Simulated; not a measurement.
# B_C in C (Fd-3m), charge +1

How does the lattice of C (Fd-3m) respond to B_C at charge +1, and which states lie at the filling edge? The model is a cell of 128 host atoms with 1 C taken out and 1 B put in.

Method: plane-wave PAW DFT, PBEsol; relaxation and single points of a defect supercell at fixed charge in a uniform background.

## 1. Set-up

The cell holds 128 atoms: 127 C and 1 B. Cell: a = 10.052 Å, b = 10.052 Å, c = 10.052 Å, α = 60.0°, β = 60.0°, γ = 60.0°. It derives from C (space group Fd-3m). Nearest the centre at fractional (0.500, 0.500, 0.500): B85 at 0.00 Å, C86 at 1.54 Å, C54 at 1.54 Å, C78 at 1.54 Å, C84 at 1.54 Å, C53 at 2.51 Å, C55 at 2.51 Å, C83 at 2.51 Å. The cell carries charge +1.

The host's dielectric constants go in as inputs: 5.87 for the electrons alone, 5.87 with the ions, from a response run on this crystal (DFPT, PBEsol) at that run's own cell.

The cell's shortest repeat is 10.1 Å.

The run is spin-polarised, with the moment locked to 2 μB.

## 2. Relaxation, PBEsol

Each atom starts 0.05 Å or so off its site in a random direction: a symmetric start keeps its symmetry, and would miss off-centre moves and Jahn–Teller distortions. Forces are taken at one point at (¼, ¼, ¼). The cell holds 1 electron fewer than the neutral one, with a uniform background that keeps it neutral on the whole. The moment is locked at 2 μB to get this spin state; other moments, where tried, are runs of their own.

The input, qp1_M2.relax/input.yaml:

```yaml
crystal:
  lattice:
    - [0.0, 1.77688093, 1.77688093]
    - [1.77688093, 0.0, 1.77688093]
    - [1.77688093, 1.77688093, 0.0]
  atoms:
    - { symbol: C, position: [0.0, 0.0, 0.0] }
    - { symbol: C, position: [0.25, 0.25, 0.25] }
  supercell: [4, 4, 4]
  defects: [{ substitution: { at: 84, symbol: B } }]
total_charge: 1
basis:
  ecutwfc: 420
  xc_grid: 2
hamiltonian:
  xc: pbesol
  pseudopotentials: { kind: paw, paw: { folder: soft_1 }, xc_functional: pbe }
kpoints:
  mp_grid: { grid: [1, 1, 1], shift: [0.25, 0.25, 0.25] }
magnetization:
  spin_polarized: true
  initial_magnetization: 2
  spin_locking: { lock_magnetization: hard }
scf:
  occupations: { method: fixed }
  max_iter: 60
output:
  forces: true
  charged_corrections: { epsilon: 5.87, static_epsilon: 5.87 }
relax:
  f_tol: 0.02
  max_steps: 80
  random_displacement: { amplitude: 0.05, seed: 2413 }
checkpoint:
  write: "../qp1_M2.relax.run"
  compress: false
  write_wavefunctions: true
  write_every: 100000
```

The run is started by

```console
> dft run input.yaml --threads 4 --pin off --max-ram 7536MiB --backend cpu --events-out ev --progress --plain --runs-dir out
```

Numbers of over 12 decimals in the logs are rounded to 6 here.

Log:

```text
[... repeated set-up lines and file paths are left out, and long positions are rounded to six places ...]
Engine: dft, aarch64-unknown-linux-gnu
Pseudopotentials: kind: paw
Pseudopotential: C, paw, valence charge 4, recommended cutoff 420 eV (normal), soft_1/C.paw
Pseudopotential: B, paw, valence charge 3, recommended cutoff 420 eV (normal), soft_1/B.paw
Functional definition: PBEsol
  exchange = pbesol_x
  correlation = pbesol_c
Crystal: 128 atoms, lattice volume = 718.100 Å³
Basis set: ecut = 420 eV, 14163 PW (Γ), exchange–correlation on 144×144×144 points (8 copies of the dense FFT grid, shifted against one another)
Bands: 384, of which v1, the nominal top of the filled ones, is band 255 counted from 1 (254 counted from 0)
Symmetry: 1 space group operations
k-points: 1
Non-local potential: C, projectors of the file, l = 0: 2, l = 1: 2, l = 2: 1
Non-local potential: B, projectors of the file, l = 0: 2, l = 1: 2, l = 2: 1
PAW form: soft (Blöchl's): semilocal exchange-correlation on the pseudo side does not see the compensation charge
PAW frozen core: C, regenerated for the run's functional, and the local potential with it (the file was generated under x = pbe(κ = 0.804, μ = 0.219515), c = pbe(β = 0.066725))
PAW frozen core: B, regenerated for the run's functional, and the local potential with it (the file was generated under x = pbe(κ = 0.804, μ = 0.219515), c = pbe(β = 0.066725))
PAW one-centre angular grid: C, 110 points (default); XC on 64 Gauss nodes
PAW one-centre angular grid: B, 110 points (default); XC on 64 Gauss nodes
Initial density: superposition of atomic densities (chi_scale 0.1, normalization cell, long waves kept (reshape's long-wave potential 0.12 eV rms))
Starting moments: Σ|m| = 2 μB on 128 of 128 sites
Initial wavefunctions: pseudopotential atomic-orbital guess
Functional: x = pbesol(κ = 0.804, μ = 0.123457), c = pbesol(β = 0.046)
SCF iter   1: F=—  HF=-31520.862625 eV  |F-HF|=—  |Δ(HF+E_count)|=         —  Δρ=7.10e-2 (↑7.10e-2 ↓6.96e-2)  dr2=1.06e2  dr2_m=1.19e-2  M=2.000 μB ∫|m|=2.001 μB  β_m=0.30  ethr=3.10e-3  ⟨swp⟩=4.0  Hψ=2610  notcnv=0  defer=238
preconditioner: auto → Resta (q_TF=auto, 2.577 Å⁻¹)  ε∞=4.3  [insulator: Δε(μ)=0.391 eV  Ē_g=17.190 eV  n_scr=180 (ndim 8)  ℏωp=31.3 eV  f_vac=0.000  ε∞_Penn≈4.3]
spin=Collinear: Resta preconditioning applied to the charge; magnetization (m = ρ↑ − ρ↓) channel mixes plain (no charge-response kernel on spin).
SCF iter   2: F=—  HF=-31501.658768 eV  |F-HF|=—  |Δ(HF+E_count)|=    1.92e1  Δρ=5.15e-2 (↑5.15e-2 ↓5.04e-2)  dr2=5.53e1  dr2_m=7.05e-3  M=2.000 μB ∫|m|=2.004 μB  β_m=0.65  ethr=3.10e-3  ⟨swp⟩=3.0  Hψ=1303  notcnv=0  defer=249
SCF iter   3: F=—  HF=-31480.427743 eV  |F-HF|=—  |Δ(HF+E_count)|=    2.12e1  Δρ=4.31e-3 (↑3.95e-3 ↓4.31e-3)  dr2=2.94e-1  dr2_m=5.31e-3  M=2.000 μB ∫|m|=2.035 μB  β_m=0.76  ethr=3.10e-3  ⟨swp⟩=3.0  Hψ=1054  notcnv=0  defer=251
SCF iter   4: F=—  HF=-31480.535082 eV  |F-HF|=—  |Δ(HF+E_count)|=   1.07e-1  Δρ=1.32e-3 (↑1.27e-3 ↓1.32e-3)  dr2=2.93e-2  dr2_m=2.91e-4  M=2.000 μB ∫|m|=2.037 μB  β_m=0.81  ethr=5.76e-5  ⟨swp⟩=2.0  Hψ=1050  notcnv=0  defer=253
SCF iter   5: F=—  HF=-31480.549716 eV  |F-HF|=—  |Δ(HF+E_count)|=   1.46e-2  Δρ=3.76e-4 (↑3.60e-4 ↓3.76e-4)  dr2=2.69e-3  dr2_m=5.04e-6  M=2.000 μB ∫|m|=2.038 μB  β_m=0.82  ethr=5.74e-6  ⟨swp⟩=2.5  Hψ=928  notcnv=0  defer=254
SCF iter   6: F=—  HF=-31480.550307 eV  |F-HF|=—  |Δ(HF+E_count)|=   5.91e-4  Δρ=7.83e-5 (↑6.29e-5 ↓7.83e-5)  dr2=9.00e-5  dr2_m=3.07e-6  M=2.000 μB ∫|m|=2.038 μB  β_m=0.86  ethr=5.27e-7  ⟨swp⟩=2.0  Hψ=1159  notcnv=0  defer=254
SCF iter   7: F=-31480.550354 eV  HF=-31480.550355 eV  |F-HF|=5.80e-7  |Δ(HF+E_count)|=   4.78e-5  Δρ=1.36e-5 (↑1.36e-5 ↓1.35e-5)  dr2=3.83e-6  dr2_m=2.06e-8  M=2.000 μB ∫|m|=2.038 μB  ethr=1.96e-9  ⟨swp⟩=4.0  Hψ=1872  notcnv=0
SCF 1 converged in 7 iterations: F = -31480.550354 eV  dr2 = 3.83e-6
  greatest PAW one-centre occupation: 0.661 electrons in one spin orbital (limit 2), on the C atom at site 53 (counted from 0), in its partial waves of l = 0
relax step   1: F+E_penalty+E_count = -31480.55035427 eV  Δ(F+E_penalty+E_count) = +0.000e0 eV  max|allowed force component| = 3.512e0 eV/Å  Δτ_max = 0.0000 Å  (7 SCF iters, dr2 threshold 1.00e-5 eV, accepted)
[... the SCF cycles and remarks between the steps are left out from here to the last step ...]
relax step   2: F+E_penalty+E_count = -31486.23024194 eV  Δ(F+E_penalty+E_count) = -5.680e0 eV  max|allowed force component| = 1.638e0 eV/Å  Δτ_max = 0.0636 Å  (5 SCF iters, dr2 threshold 1.00e-4 eV, accepted)
relax step   3: F+E_penalty+E_count = -31487.57423411 eV  Δ(F+E_penalty+E_count) = -1.344e0 eV  max|allowed force component| = 4.426e-1 eV/Å  Δτ_max = 0.0402 Å  (5 SCF iters, dr2 threshold 1.00e-4 eV, accepted)
relax step   4: F+E_penalty+E_count = -31487.58246732 eV  Δ(F+E_penalty+E_count) = -8.233e-3 eV  max|allowed force component| = 1.502e-1 eV/Å  Δτ_max = 0.0104 Å  (4 SCF iters, dr2 threshold 1.43e-5 eV, accepted)
relax step   5: F+E_penalty+E_count = -31487.58326353 eV  Δ(F+E_penalty+E_count) = -7.962e-4 eV  max|allowed force component| = 1.527e-2 eV/Å  Δτ_max = 0.0038 Å  (4 SCF iters, dr2 threshold 1.65e-6 eV, accepted)
iter 1 solved again at ethr=2.56e-11 eV; its pass at ethr=3.10e-3 eV (dr2=1.31e-7 eV) is discarded
SCF iter   1: F=—  HF=-31487.583264 eV  |F-HF|=—  |Δ(HF+E_count)|=         —  Δρ=2.71e-6 (↑2.62e-6 ↓2.71e-6)  dr2=1.31e-7  dr2_m=5.43e-9  M=2.000 μB ∫|m|=2.040 μB  β_m=0.30  ethr=2.56e-11  ⟨swp⟩=1.0  Hψ=1718  notcnv=0  defer=241
iter 2 did not close the SCF: its close was put off for a magnetic moment that had not settled (scf_convergence_deferred on its scf_iter line)
SCF iter   2: F=-31487.583264 eV  HF=-31487.583264 eV  |F-HF|=2.04e-8  |Δ(HF+E_count)|=   8.61e-9  Δρ=1.94e-6 (↑1.91e-6 ↓1.94e-6)  dr2=6.34e-8  dr2_m=2.67e-9  M=2.000 μB ∫|m|=2.040 μB  β_m=0.65  ethr=1.96e-11  ⟨swp⟩=2.0  Hψ=1405  notcnv=0
SCF iter   3: F=-31487.583264 eV  HF=-31487.583264 eV  |F-HF|=5.24e-10  |Δ(HF+E_count)|=   5.50e-9  Δρ=3.16e-7 (↑3.03e-7 ↓3.16e-7)  dr2=1.92e-9  dr2_m=9.07e-11  M=2.000 μB ∫|m|=2.040 μB  ethr=1.24e-11  ⟨swp⟩=1.0  Hψ=1729  notcnv=0
SCF 6 converged in 3 iterations: F = -31487.583264 eV  dr2 = 1.92e-9
relax step   6: F+E_penalty+E_count = -31487.58326357 eV  Δ(F+E_penalty+E_count) = -3.802e-8 eV  max|allowed force component| = 1.531e-2 eV/Å  Δτ_max = 0.0000 Å  (3 SCF iters, accepted)
NSCF: frozen V_eff on 1 k-points
the band table was solved once a step of the walk had ended and its energy, with any forces and stress, was formed, with the checks that follow a solve (3709 applications of the Hamiltonian). They found nothing against the state; [...]
SCF converged after 3 iterations
Magnetization: 2.0000 μB (256.0000 up, 254.0000 down)
Absolute magnetization: 2.0399 μB (∫|ρ↑−ρ↓|, with the PAW one-centre terms)
Spin contamination: 0.0002 ħ² per cell (⟨S²⟩ above its minimum at these occupations)
Per-site moments (μB) at R_I (Å): [(0.00541626, 0.633873), (0.00705165, 0.633873), (0.00584928, 0.633650), [... 125 left out ...]
Free energy (F): -31487.583264 eV
Harris-Foulkes:  -31487.583264 eV  (|F-HF|=5.24e-10)
Internal energy: -31487.583264 eV  (E = F + TS)
E sigma→0 (E₀):  -31487.583264 eV
Fermi energy:    13.433325 (↑ 13.433325, ↓ 12.856420) eV
--- Per-component energies (eV) ---
  E_band       = 2264.460164
  E_kinetic    = 11466.959749
  E_local      = -6949.900191  (includes V_loc(G=0)·N_el)
  E_nonlocal   = 2923.551902
  E_hartree    = 1655.084337
  E_xc         = -6049.157033
  E_vxc        = -7491.721269  (∫ρ·V_xc dr)
  E_paw        = -12277.060549  (= ΣΔE_a)
  E_vpaw       = -994.601439  (= ΣTr[D̂ρ^β])
  E_aug_tail   = 0.002598  (compensation charges beyond the density's cutoff)
  E_ewald      = -22259.758550
  E_core_change = 2.694473  (= ΣΔE_core)
  E_smearing   = -0.000000  (= −TS)
  E_closure    = 0.000000  (closes the sum)
  E_deformation_potential = 21.827096  (in the stress; not in F)
  Σ components = -31487.583264   (vs F -31487.583264, Δ=0.00e0)
--- Forces (eV/Å), atoms counted from 1 ---
  atom   1  C      0.00156035    -0.00151271    -0.00015392
  atom   2  C     -0.00273843    -0.00066241     0.00316887
  [... 50 atoms left out ...]
  atom  53  C     -0.00437648     0.00618963     0.00498697
  atom  54  C      0.00529995    -0.00808512    -0.01530581
  atom  55  C     -0.00431574     0.00380365     0.00702578
  [... 5 atoms left out ...]
  atom  61  C      0.00023464     0.00394059     0.00612289
  [... 16 atoms left out ...]
  atom  78  C     -0.00282725     0.00316035    -0.00704434
  atom  79  C      0.00131004     0.00030938     0.00495912
  [... 4 atoms left out ...]
  atom  84  C     -0.00005055    -0.00182692    -0.01035294
  atom  85  B     -0.01091913     0.00250758     0.01258810
  atom  86  C      0.00146320     0.00498565    -0.00516975
  atom  87  C      0.00159067     0.00298037    -0.00039617
  [... 41 atoms left out ...]
  max |Σ_I F_I| component: 2.47e-6 eV/Å
--- Charged-cell corrections in eV (Makov–Payne, q = +1.000 e, ε = 5.870) ---
  F (periodic)     = -31487.583264  (uncorrected; the corrections below are reported, never added to it)
  E_corr1          = +0.395605  (monopole, q²α_M/2εL)
  F Makov-Payne    = -31487.187659  (F + E_corr1; no measured alignment; for a localised charge, not one spread in a band: unchecked)
  no potential alignment in this run, which stands beside a crystal: run the host's input off dft write-host-input, and read the two finished runs by dft place-levels (neither reads a slab, a wire or a sheet, whose cell leaves a vacuum)
--- Band table (eV) ---
  k-point 0 ↑: bands = ["-8.0735", "-7.2096", "-6.6550", "-6.6549", [... 376 left out ...] "24.4803", "24.4806", "24.5161", "24.5163"]
  k-point 0 ↓: bands = ["-8.0513", "-7.1871", "-6.6316", "-6.6316", [... 376 left out ...] "24.5104", "24.5107", "24.5386", "24.5388"]
--- Relaxed structure (6 steps of the walk, 6 accepted, 0 SCFs on fresh bases) ---
  F+E_penalty+E_count = -31487.58326357 eV   max|allowed force component| = 1.531e-2 eV/Å
  atoms:
    - { symbol: C, position: [0.000257, -0.000160, -0.000278] }
    - { symbol: C, position: [0.062658, 0.062258, 0.062140] }
    [... 50 atoms left out ...]
    - { symbol: C, position: [0.249330, 0.500398, 0.500265] }
    - { symbol: C, position: [0.306928, 0.563834, 0.563680] }
    - { symbol: C, position: [0.249620, 0.500229, 0.749924] }
    [... 5 atoms left out ...]
    - { symbol: C, position: [0.249629, 0.750045, 0.500094] }
    [... 16 atoms left out ...]
    - { symbol: C, position: [0.564239, 0.306506, 0.563678] }
    - { symbol: C, position: [0.500620, 0.249230, 0.749913] }
    [... 4 atoms left out ...]
    - { symbol: C, position: [0.564256, 0.563836, 0.306349] }
    - { symbol: B, position: [0.500735, 0.500381, 0.500288] }
    - { symbol: C, position: [0.564184, 0.563787, 0.563620] }
    - { symbol: C, position: [0.500881, 0.500476, 0.750076] }
    [... 41 atoms left out ...]
```

Wall time 2.7 min (4 threads of Arm Neoverse V1, shared host); peak memory 3.3 GiB.

The steps of the relaxation:

| step | energy less that of the first step (eV) | largest force component (eV/Å) |
| --- | --- | --- |
| 1 | 0.0000 | 3.5120 |
| 2 | -5.6799 | 1.6381 |
| 3 | -7.0239 | 0.4426 |
| 4 | -7.0321 | 0.1502 |
| 5 | -7.0329 | 0.0153 |
| 6 | -7.0329 | 0.0153 |

The atoms that moved most (Å, from the sites as typed, ahead of the random displacement, the mean shift of all atoms taken out):

| atom | dx | dy | dz | length |
| --- | --- | --- | --- | --- |
| C84 | -0.031 | -0.031 | 0.022 | 0.048 |
| C78 | -0.031 | 0.021 | -0.030 | 0.048 |
| C54 | 0.021 | -0.031 | -0.030 | 0.048 |
| C86 | 0.021 | 0.021 | 0.021 | 0.036 |
| C87 | 0.008 | 0.007 | 0.009 | 0.014 |
| C117 | 0.009 | 0.007 | 0.008 | 0.014 |
| C93 | 0.007 | 0.009 | 0.007 | 0.014 |
| B85 | 0.008 | 0.008 | 0.008 | 0.014 |

The largest force component ends at 0.0153 eV/Å, within the tolerance of 0.02 eV/Å. The energy fell by 7.03 eV, counted from the randomly displaced start.

Neighbours of B85 at the end:

| atom | distance (Å) |
| --- | --- |
| C86 | 1.561 |
| C54 | 1.591 |
| C78 | 1.591 |
| C84 | 1.592 |
| C87 | 2.512 |
| C93 | 2.512 |
| C117 | 2.512 |
| C55 | 2.517 |
| C61 | 2.517 |
| C79 | 2.517 |
| C91 | 2.517 |
| C109 | 2.517 |
| C115 | 2.517 |
| C53 | 2.527 |
| C83 | 2.527 |
| C77 | 2.527 |

(Part 1 of 2 ends here.)

[Logs are printed without paths, hosts, clocks, repeated set-up lines and the standing remarks that a program may print on its own settings, such as how far it seeks lower states.]

[Hosts, paths, dates, database ids (printed as entryN), source tags and the programs' standing remarks are cut or masked in the printed files.]

[A defect's name tells the site on which it was built; relaxed atoms can leave that site.]

[For some hosts the program warned that the k-mesh of the response run may be too coarse for force constants and the static dielectric constant; such warnings are not shown here.]
